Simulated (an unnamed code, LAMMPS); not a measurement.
**Glassy 85SiO2-15Na2O (mol %) (141 atoms): cheaper and dearer calculations compared**

One fixed geometry of glassy 85SiO2-15Na2O (mol %) (141 atoms) is solved on a ladder of settings. A setting counts as converged where the r.m.s. difference of forces stays under 1 % of the r.m.s. force.

Method: Kohn-Sham DFT, PBE, PAW (set soft_2), plane waves, in the unnamed code.

### 1. Set-up

The cell holds 141 atoms: 40 Si, 14 Na and 87 O. Cell: a = 12.484 Å, b = 12.484 Å, c = 12.484 Å, α = 90.0°, β = 90.0°, γ = 90.0°. 141 atoms (40 Si, 14 Na, 87 O) placed at random at 2.32 g/cm³, melted at 4000 K for 10 ps at fixed volume with the Morse and Coulomb pair potential with partial charges (Pedone, Malavasi, Menziani, Cormack and Segre, J. Phys. Chem. B 110, 11780 (2006)). Quenched from 4000 K to 300 K at 100 K/ps and fixed volume, held 10 ps at zero pressure.

What the set-up can't give: The quench rate of 100 K/ps far exceeds what a furnace or splat quench reaches, so expect more defects and frozen-in strain than in a real sample. The starting topology of bonds comes from the classical model, and needn't be the one that DFT or experiment would give. Only the Γ point is sampled in the main run, in a cell whose shortest periodic width is 12 Å.

### 2. Making the structure

A classical potential makes the cell, at a small fraction of what the same run would cost in DFT.

This step: classical MD, Morse and Coulomb pair potential with partial charges (Pedone, Malavasi, Menziani, Cormack and Segre, J. Phys. Chem. B 110, 11780 (2006)) (LAMMPS 22 Jul 2025 - Update 4).

Contents of in.lmp:

```
# melt-quench of Si40Na14O87
units metal
atom_style charge
boundary p p p
region box block 0 12.6652 0 12.6652 0 12.6652
create_box 3 box
mass 1 28.0850   # Si
mass 2 22.9898   # Na
mass 3 15.9990   # O
create_atoms 1 random 40 628517 NULL overlap 1.5 maxtry 2000
create_atoms 2 random 14 628524 NULL overlap 1.5 maxtry 2000
create_atoms 3 random 87 628531 NULL overlap 1.5 maxtry 2000
pair_style hybrid/overlay pedone 5.5 coul/long 8.0
pair_coeff * * coul/long
pair_coeff 1 3 pedone 0.340554 2.006700 2.100000 1   # Si-O
pair_coeff 2 3 pedone 0.023363 1.763867 3.006315 5   # Na-O
pair_coeff 3 3 pedone 0.042395 1.379316 3.618701 22   # O-O
set type 1 charge 2.4
set type 2 charge 0.6
set type 3 charge -1.2
kspace_style pppm 1.0e-4
neigh_modify delay 0 every 1 check yes
thermo_style custom step time temp pe press density
thermo_modify norm yes
timestep 0.002
thermo 100
min_style cg
minimize 1e-4 1e-4 200 2000
reset_timestep 0
velocity all create 4000 628518 mom yes dist gaussian
fix lim all nve/limit 0.05
fix lan all langevin 4000 4000 0.2 628519 zero yes
thermo 500
run 1000 post no
# [... 7 lines left out ...]
fix md all nvt temp 4000 300 0.2
run 18500 post no
unfix md
thermo 1666
fix md all npt temp 300 300 0.2 iso 0 0 2
run 5000 post no
unfix md
write_dump all custom glass.dump id type xs ys zs modify sort id
```

On the command line:

```sh
$ lmp -in in.lmp -log none -nocite
```

Numbers of over 12 decimals in the logs are rounded to 6 here.

Output:

```text
LAMMPS (22 Jul 2025 - Update 4)
Created orthogonal box = (0 0 0) to (12.6652 12.6652 12.6652)
Created 40 atoms
Created 14 atoms
Created 87 atoms
PPPM initialization ...
  G vector (1/distance) = 0.38904626
  grid = 15 15 15
  estimated relative force accuracy = 4.1814616e-05
   Step          Time           Temp          PotEng         Press         Density
         0   0              0             -1.1935437      534368.7       2.3189869
       100   0.2            0             -15.495157     -22260.813      2.3189869
       105   0.21           0             -15.503688     -20601.146      2.3189869
[... 19 lines left out ...]
[... 2 lines left out ...]
   Step          Time           Temp          PotEng         Press         Density
[... 12 lines left out ...]
   Step          Time           Temp          PotEng         Press         Density
[... 1 line left out ...]
     24990   49.98          330.80695     -15.652782     -4518.0504      2.4314625
     26656   53.312         307.00677     -15.655767     -2345.7105      2.4190723
     28322   56.644         326.70132     -15.658661      4350.6868      2.4354241
     29500   59             300.77495     -15.650886     -4818.0278      2.4214579
```

### 3. Plane-wave single point

The first run fixes the reference, at a cutoff of 420 eV.

Contents of input.yaml:

```yaml
crystal:
  lattice:
    - [12.48396, 0.0, 0.0]
    - [0.0, 12.48396, 0.0]
    - [0.0, 0.0, 12.48396]
  atoms:
    - { symbol: Si, position: [0.97152, 0.4535, 0.02507] }
    - { symbol: Si, position: [0.23364, 0.37531, 0.78927] }
    - { symbol: Si, position: [0.33017, 0.30291, 0.06589] }
    - { symbol: Si, position: [0.89501, 0.48549, 0.66154] }
    - { symbol: Si, position: [0.05582, 0.65755, 0.60686] }
    - { symbol: Si, position: [0.97925, 0.77437, 0.14146] }
    - { symbol: Si, position: [0.20295, 0.39113, 0.54303] }
    - { symbol: Si, position: [0.99602, 0.93576, 0.41599] }
    - { symbol: Si, position: [0.61421, 0.88264, 0.28026] }
    - { symbol: Si, position: [0.84815, 0.2668, 0.75501] }
    - { symbol: Si, position: [0.55668, 0.43294, 0.27676] }
    - { symbol: Si, position: [0.71544, 0.99641, 0.90918] }
    - { symbol: Si, position: [0.19677, 0.10139, 0.9697] }
    - { symbol: Si, position: [0.7282, 0.24142, 0.96715] }
    - { symbol: Si, position: [0.06185, 0.11607, 0.26831] }
    - { symbol: Si, position: [0.8023, 0.94977, 0.13648] }
    - { symbol: Si, position: [0.17106, 0.92614, 0.13514] }
    - { symbol: Si, position: [0.67402, 0.64477, 0.23851] }
    - { symbol: Si, position: [0.42394, 0.50629, 0.46076] }
    - { symbol: Si, position: [0.85741, 0.19291, 0.18239] }
    - { symbol: Si, position: [0.65608, 0.20927, 0.33563] }
    - { symbol: Si, position: [0.25586, 0.17046, 0.42429] }
    - { symbol: Si, position: [0.6131, 0.02644, 0.49231] }
    - { symbol: Si, position: [0.031, 0.2489, 0.90249] }
    - { symbol: Si, position: [0.04342, 0.76418, 0.81908] }
    - { symbol: Si, position: [0.205, 0.51717, 0.12278] }
    - { symbol: Si, position: [0.43895, 0.73272, 0.83146] }
    - { symbol: Si, position: [0.84624, 0.77233, 0.52078] }
    - { symbol: Si, position: [0.37192, 0.00547, 0.57135] }
    - { symbol: Si, position: [0.40539, 0.93424, 0.16251] }
    - { symbol: Si, position: [0.87166, 0.65977, 0.93185] }
    - { symbol: Si, position: [0.23925, 0.60434, 0.90296] }
    [... 103 atom lines left out ...]
    - { symbol: O, position: [0.36324, 0.19268, 0.35933] }
    - { symbol: O, position: [0.98483, 0.33692, 0.98157] }
    - { symbol: O, position: [0.16013, 0.16972, 0.33999] }
    - { symbol: O, position: [0.33197, 0.89336, 0.59649] }
    - { symbol: O, position: [0.77978, 0.22049, 0.67186] }
    - { symbol: O, position: [0.90932, 0.46982, 0.14352] }
kpoints:
  mp_grid: { grid: [1, 1, 1] }
hamiltonian:
  xc: pbe
scf:
  occupations: { method: fixed }
output:
  forces: true
  stress: true
  populations: true
  dos:
    method: { smearing: { sigma: 0.1 } }
    de: 0.1
    projected: { site_lists: { Na: [Na], O: [O], Si: [Si] } }
  eigenvalues: true
  write_density: true
  write_potential: true
  volumetric_format: npy
  elf: true
```

On the command line:

```sh
$ dft run input.yaml --threads 4 --pin off --max-ram 15872MiB --backend cpu --events-out ev --progress --plain --runs-dir out
```

Output:

```text
Engine: dft, x86_64-unknown-linux-gnu
Pseudopotentials: kind: paw
Pseudopotential: Si, paw, valence charge 4, recommended cutoff 420 eV (normal), Si.paw
Pseudopotential: Na, paw, valence charge 9, recommended cutoff 420 eV (normal), Na.paw
Pseudopotential: O, paw, valence charge 6, recommended cutoff 420 eV (normal), O.paw
[... 5 lines on functional and potentials left out ...]
Crystal: 141 atoms, lattice volume = 1945.616 Å³
Basis set: ecut = 420 eV, 38089 PW (Γ), exchange–correlation on 180×180×180 points (8 copies of the dense FFT grid, shifted against one another)
Bands: 545, of which v1, the nominal top of the filled ones, is band 404 counted from 1 (403 counted from 0)
Symmetry: 1 space group operations
Space group: P1 (ITA 1), of the structure as read, at distance tolerance 1.2e-4 Å
k-points: 1
[... 7 lines on functional and potentials left out ...]
Initial density: superposition of atomic densities (neutral atoms: chi_scale 0, normalization atom), corrected by the library's trained network
Initial wavefunctions: pseudopotential atomic-orbital guess
Functional: x = pbe(κ = 0.804, μ = 0.219515), c = pbe(β = 0.066725)
SCF iter   1: F=—  HF=-95743.740326 eV  |F-HF|=—  |Δ(HF+E_count)|=         —  Δρ=2.48e-3  dr2=2.44e-1  ethr=1.77e-3  ⟨swp⟩=4.0  Hψ=2109  notcnv=0  defer=137
preconditioner: auto → Resta (q_TF=auto, 2.357 Å⁻¹)  ε∞=2.8  [insulator: Δε(μ)=2.521 eV  Ē_g=17.596 eV  n_scr=436 (ndim 8)  ℏωp=23.5 eV  f_vac=0.178  ε∞_Penn≈2.8]
SCF iter   2: F=—  HF=-95743.693789 eV  |F-HF|=—  |Δ(HF+E_count)|=   4.65e-2  Δρ=1.34e-3  dr2=5.88e-2  ethr=3.02e-5  ⟨swp⟩=2.0  Hψ=892  notcnv=0  defer=139
SCF iter   3: F=—  HF=-95743.685605 eV  |F-HF|=—  |Δ(HF+E_count)|=   8.18e-3  Δρ=6.65e-4  dr2=1.74e-2  ethr=7.28e-6  ⟨swp⟩=3.0  Hψ=691  notcnv=0  defer=139
SCF iter   4: F=—  HF=-95743.681990 eV  |F-HF|=—  |Δ(HF+E_count)|=   3.62e-3  Δρ=2.67e-4  dr2=1.77e-3  ethr=2.16e-6  ⟨swp⟩=2.0  Hψ=678  notcnv=0  defer=139
SCF iter   5: F=—  HF=-95743.681925 eV  |F-HF|=—  |Δ(HF+E_count)|=   6.54e-5  Δρ=1.57e-4  dr2=4.29e-4  ethr=2.19e-7  ⟨swp⟩=2.0  Hψ=900  notcnv=0  defer=139
SCF iter   6: F=—  HF=-95743.681907 eV  |F-HF|=—  |Δ(HF+E_count)|=   1.74e-5  Δρ=3.62e-5  dr2=2.44e-5  ethr=5.31e-8  ⟨swp⟩=2.0  Hψ=699  notcnv=0  defer=132
SCF iter   7: F=—  HF=-95743.686593 eV  |F-HF|=—  |Δ(HF+E_count)|=   4.69e-3  Δρ=2.19e-5  dr2=7.69e-6  ethr=3.01e-9  ⟨swp⟩=2.0  Hψ=817  notcnv=0  defer=132
SCF iter   8: F=—  HF=-95743.686595 eV  |F-HF|=—  |Δ(HF+E_count)|=   1.74e-6  Δρ=7.11e-6  dr2=8.75e-7  ethr=9.52e-10  ⟨swp⟩=2.0  Hψ=692  notcnv=0  defer=132
SCF iter   9: F=—  HF=-95743.686595 eV  |F-HF|=—  |Δ(HF+E_count)|=   4.60e-7  Δρ=3.30e-6  dr2=1.96e-7  ethr=1.08e-10  ⟨swp⟩=2.0  Hψ=817  notcnv=0  defer=132
SCF iter  10: F=-95743.686595 eV  HF=-95743.686595 eV  |F-HF|=1.19e-8  |Δ(HF+E_count)|=   8.44e-8  Δρ=1.35e-6  dr2=3.38e-8  ethr=1.24e-11  ⟨swp⟩=21.0  Hψ=5031  notcnv=0
SCF 1 converged in 10 iterations: F = -95743.686595 eV  dr2 = 3.38e-8
  greatest PAW one-centre occupation: 0.999 electrons in one spin orbital (limit 2), on the Na atom at site 43 (counted from 0), in its partial waves of l = 0
WARN: The input density's exchange-correlation potential varies sharply where the density is thin. Do not read a vacuum level from v_tot or v_xc, or from such a field of the output density. On a cell that repeats whose density bears no net charge and no dipole along the vacuum's axis use v_es (v_loc + v_h of the components); [...]
SCF converged after 10 iterations
Free energy (F): -95743.686595 eV
Harris-Foulkes:  -95743.686595 eV  (|F-HF|=1.19e-8)
Internal energy: -95743.686595 eV  (E = F + TS)
E sigma→0 (E₀):  -95743.686595 eV
Fermi energy:    4.605747 eV
--- Per-component energies (eV) ---
  E_band       = -6037.471112
  E_kinetic    = 19064.311056
  E_local      = -65903.776075  (includes V_loc(G=0)·N_el)
  E_nonlocal   = 6769.695361
  E_hartree    = 24390.264243
  E_xc         = -9256.236649
  E_vxc        = -10874.350202  (∫ρ·V_xc dr)
  E_paw        = -38044.090589  (= ΣΔE_a)
  E_vpaw       = -3874.110333  (= ΣTr[D̂ρ^β])
  E_aug_tail   = 0.223010  (compensation charges beyond the density's cutoff)
  E_ewald      = -32764.076953
  E_smearing   = -0.000000  (= −TS)
  E_closure    = -0.000000  (closes the sum)
  Σ components = -95743.686595   (vs F -95743.686595, Δ=0.00e0)
--- Forces (eV/Å), atoms counted from 1 ---
  atom   1  Si     0.92380621     3.92547273     3.17206279
  atom   2  Si    -0.20644718    -3.57711500     0.98390123
  atom   3  Si     0.49997218    -1.96353359     0.96644833
  atom   4  Si     0.12456156     0.93666098    -0.37913448
  atom   5  Si    -2.81979093     0.08681711    -0.01162053
  atom   6  Si    -4.36184017    -3.17473767    -0.79289335
  atom   7  Si     0.24868542    -1.30194237    -2.05905073
  atom   8  Si     1.60317665    -1.74394808     0.79894209
  atom   9  Si     1.02826667     0.02277012     0.23798228
  atom  10  Si     3.04333994     3.01200313     4.96825243
  atom  11  Si    -3.01561641     0.44138334    -0.16910323
  atom  12  Si     2.11183439    -0.04132548     0.17192837
  atom  13  Si     3.37809609     3.27619987    -1.85300487
  atom  14  Si     0.98221932     0.98741642     1.61297830
[...]
atom 140  O     -3.54282204    -3.02489560    -4.89852617
  atom 141  O     -0.25746430     0.05089247    -0.46290458
  max |Σ_I F_I| component: 7.73e-5 eV/Å
--- Stress (GPa, compression-positive) ---
        5.315890       2.286692      -0.918394
        2.286691       4.637247       0.441806
       -0.918394       0.441806       5.703518
  P = ⅓ Tr σ = 5.2189 GPa (52.189 kbar)
--- Band table (eV) ---
  k-point 0: bands = ["-48.0186", "-47.9725", "-47.7474", "-47.3948", [... 529 levels ...], "13.4988", "13.5389", "13.5712", "13.5934", "13.6103", "13.6767", "13.7067", "13.7260", "13.7424", "13.7780", "13.8061", "13.8180"]
--- Löwdin populations: 141 sites ---
  site symbol       q [e]
     0     Si      2.2149
     1     Si      2.2043
     2     Si      2.2212
[...]
140      O      6.8009
  spilling = 0.011585 (of n_electrons = 808.000000)
```

Elapsed: 19 s, on 4 threads of AMD EPYC 9R45, shared host; peak memory 3 GiB; 69 s of CPU time.

Reading the cycles: dr2 is the Hartree energy of the density residual (eV), the measure of convergence; HF is the Harris–Foulkes estimate of the energy, which meets the free energy F at convergence.

The program notes that the exchange-correlation potential is rough where the density is thin.

Numbers from this run:

```
free energy                                      : -95743.6866 eV
free energy per atom                             : -679.0332 eV/atom
SCF cycles                                       : 10
pressure                                         : 5.219 GPa
r.m.s. force component                           : 1.473 eV/Å
longest force                                    : 6.76 eV/Å
Fermi energy                                     : 4.606 eV
gap (highest filled to lowest empty level) : 2.055 eV
spilling of the projection                       : 0.01158
```

The r.m.s. force component of 1.5 eV/Å and the pressure of 5.2 GPa set the scale for the differences below.

### 4. Cutoff 500 eV

A higher cutoff tests whether the basis of the reference is converged. It goes from 420 to 500 eV.

input.yaml, the sections that differ from step 3:

```yaml
output:
  forces: true
  stress: true
  populations: intrinsic
  dos:
    method: { smearing: { sigma: 0.08 } }
    de: 0.1
    projected: { site_lists: { Na: [Na], O: [O], Si: [Si] } }
  eigenvalues: true
basis:
  ecutwfc: "500 eV"
# crystal, kpoints, hamiltonian, scf: as in step 3
```

Output:

```text
[...]
Crystal: 141 atoms, lattice volume = 1945.616 Å³
Basis set: ecut = 500 eV, 49509 PW (Γ), exchange–correlation on 192×192×192 points (8 copies of the dense FFT grid, shifted against one another)
Bands: 545, of which v1, the nominal top of the filled ones, is band 404 counted from 1 (403 counted from 0)
Symmetry: 1 space group operations
[...]
k-points: 1
[...]
SCF iter   1: F=—  HF=-95744.180187 eV  |F-HF|=—  |Δ(HF+E_count)|=         —  Δρ=2.60e-3  dr2=2.45e-1  ethr=1.77e-3  ⟨swp⟩=4.0  Hψ=2109  notcnv=0  defer=138
[...]
SCF iter   9: F=—  HF=-95744.118700 eV  |F-HF|=—  |Δ(HF+E_count)|=   4.33e-7  Δρ=3.20e-6  dr2=1.85e-7  ethr=1.04e-10  ⟨swp⟩=2.0  Hψ=817  notcnv=0  defer=132
SCF iter  10: F=-95744.118700 eV  HF=-95744.118700 eV  |F-HF|=1.08e-8  |Δ(HF+E_count)|=   7.80e-8  Δρ=1.34e-6  dr2=3.32e-8  ethr=1.24e-11  ⟨swp⟩=17.0  Hψ=3640  notcnv=0
SCF 1 converged in 10 iterations: F = -95744.118700 eV  dr2 = 3.32e-8
[...]
SCF converged after 10 iterations
Free energy (F): -95744.118700 eV
[...]
Internal energy: -95744.118700 eV  (E = F + TS)
E sigma→0 (E₀):  -95744.118700 eV
Fermi energy:    4.605984 eV
[...]
Σ components = -95744.118700   (vs F -95744.118700, Δ=0.00e0)
--- Forces (eV/Å), atoms counted from 1 ---
  atom   1  Si     0.92360306     3.92480222     3.17181477
  atom   2  Si    -0.20564267    -3.57708353     0.98388984
  atom   3  Si     0.49956898    -1.96354399     0.96614811
  atom   4  Si     0.12455654     0.93680335    -0.37884722
[...]
atom 141  O     -0.25868800     0.05041973    -0.46319273
  max |Σ_I F_I| component: 7.12e-5 eV/Å
--- Stress (GPa, compression-positive) ---
        5.328271       2.286795      -0.918372
        2.286794       4.650676       0.442040
       -0.918371       0.442040       5.716523
  P = ⅓ Tr σ = 5.2318 GPa (52.318 kbar)
--- Band table (eV) ---
[...]
--- intrinsic populations: 141 sites ---
  site symbol       q [e]
     0     Si      2.2345
     1     Si      2.2240
     2     Si      2.2399
[...]
140      O      6.8968
  spilling = 0.000000 (of n_electrons = 808.000000)
```

It took 20 s on 4 threads; peak memory 3.7 GiB; 77 s of CPU time.

Forces differ from the reference by 0.50 meV/Å r.m.s., 0.034 % of their size, well within a tolerance of 1 %; the energy by -3.1 meV/atom.

### 5. K-mesh 2×2×2

A denser mesh tests the sampling of the Brillouin zone.

input.yaml, as its differences from that of step 4:

```diff
@@ -8,3 +8,3 @@
 kpoints:
-  mp_grid: { grid: [1, 1, 1] }
+  mp_grid: { grid: [2, 2, 2] }
 hamiltonian:
@@ -22,3 +22 @@
   eigenvalues: true
-basis:
-  ecutwfc: "500 eV"
```

Output:

```text
[...]
Crystal: 141 atoms, lattice volume = 1945.616 Å³
Basis set: ecut = 420 eV, 38089 PW (Γ), exchange–correlation on 180×180×180 points (8 copies of the dense FFT grid, shifted against one another)
Bands: 545, of which v1, the nominal top of the filled ones, is band 404 counted from 1 (403 counted from 0)
Symmetry: 1 space group operations
[...]
k-points: 8
[...]
SCF iter   1: F=—  HF=-95743.755396 eV  |F-HF|=—  |Δ(HF+E_count)|=         —  Δρ=2.47e-3  dr2=2.42e-1  ethr=1.77e-3  ⟨swp⟩=4.0  Hψ=16858  notcnv=0  defer=1105
[...]
SCF iter   9: F=—  HF=-95743.697855 eV  |F-HF|=—  |Δ(HF+E_count)|=   4.61e-7  Δρ=3.30e-6  dr2=1.97e-7  ethr=1.08e-10  ⟨swp⟩=2.0  Hψ=6510  notcnv=0  defer=1082
SCF iter  10: F=-95743.697855 eV  HF=-95743.697855 eV  |F-HF|=1.16e-8  |Δ(HF+E_count)|=   8.56e-8  Δρ=1.36e-6  dr2=3.43e-8  ethr=1.24e-11  ⟨swp⟩=16.2  Hψ=28946  notcnv=0
SCF 1 converged in 10 iterations: F = -95743.697855 eV  dr2 = 3.43e-8
[...]
SCF converged after 10 iterations
Free energy (F): -95743.697855 eV
[...]
Internal energy: -95743.697855 eV  (E = F + TS)
E sigma→0 (E₀):  -95743.697855 eV
Fermi energy:    4.600867 eV
[...]
Σ components = -95743.697855   (vs F -95743.697855, Δ=0.00e0)
--- Forces (eV/Å), atoms counted from 1 ---
  atom   1  Si     0.92445379     3.92313720     3.17202004
  atom   2  Si    -0.20655556    -3.57776153     0.98393688
  atom   3  Si     0.50062746    -1.96379143     0.96590154
  atom   4  Si     0.12465844     0.93589688    -0.37585942
[...]
atom 141  O     -0.25682202     0.05109954    -0.46241015
  max |Σ_I F_I| component: 7.78e-5 eV/Å
--- Stress (GPa, compression-positive) ---
        5.316346       2.286379      -0.917973
        2.286378       4.637715       0.442163
       -0.917973       0.442163       5.702550
  P = ⅓ Tr σ = 5.2189 GPa (52.189 kbar)
--- Band table (eV; the first three rows and the last of 8) ---
[...]
--- intrinsic populations: 141 sites ---
  site symbol       q [e]
     0     Si      2.2335
     1     Si      2.2233
     2     Si      2.2390
[...]
140      O      6.8972
  spilling = 0.000000 (of n_electrons = 808.000000)
```

Run time: 2.8 min. Hardware: 4 threads; peak memory 11 GiB; 11 min of CPU time.

The program notes that it cut back its work space to fit the memory limit.

Forces differ from the reference by 1.1 meV/Å r.m.s., 0.073 % of their size, well within a tolerance of 1 %; the energy by -0.080 meV/atom. It took 2.8 min and 10 cycles; the reference's time can't be set against it, since the two runs asked for unlike analyses.

[end of part 1 of 4]

[Logs are printed without paths, hosts, clocks, repeated set-up lines and the standing remarks that a program may print on its own settings, such as how far it seeks lower states.]

[Hosts, paths, dates, database ids (printed as entryN), source tags and the programs' standing remarks are cut or masked in the printed files.]
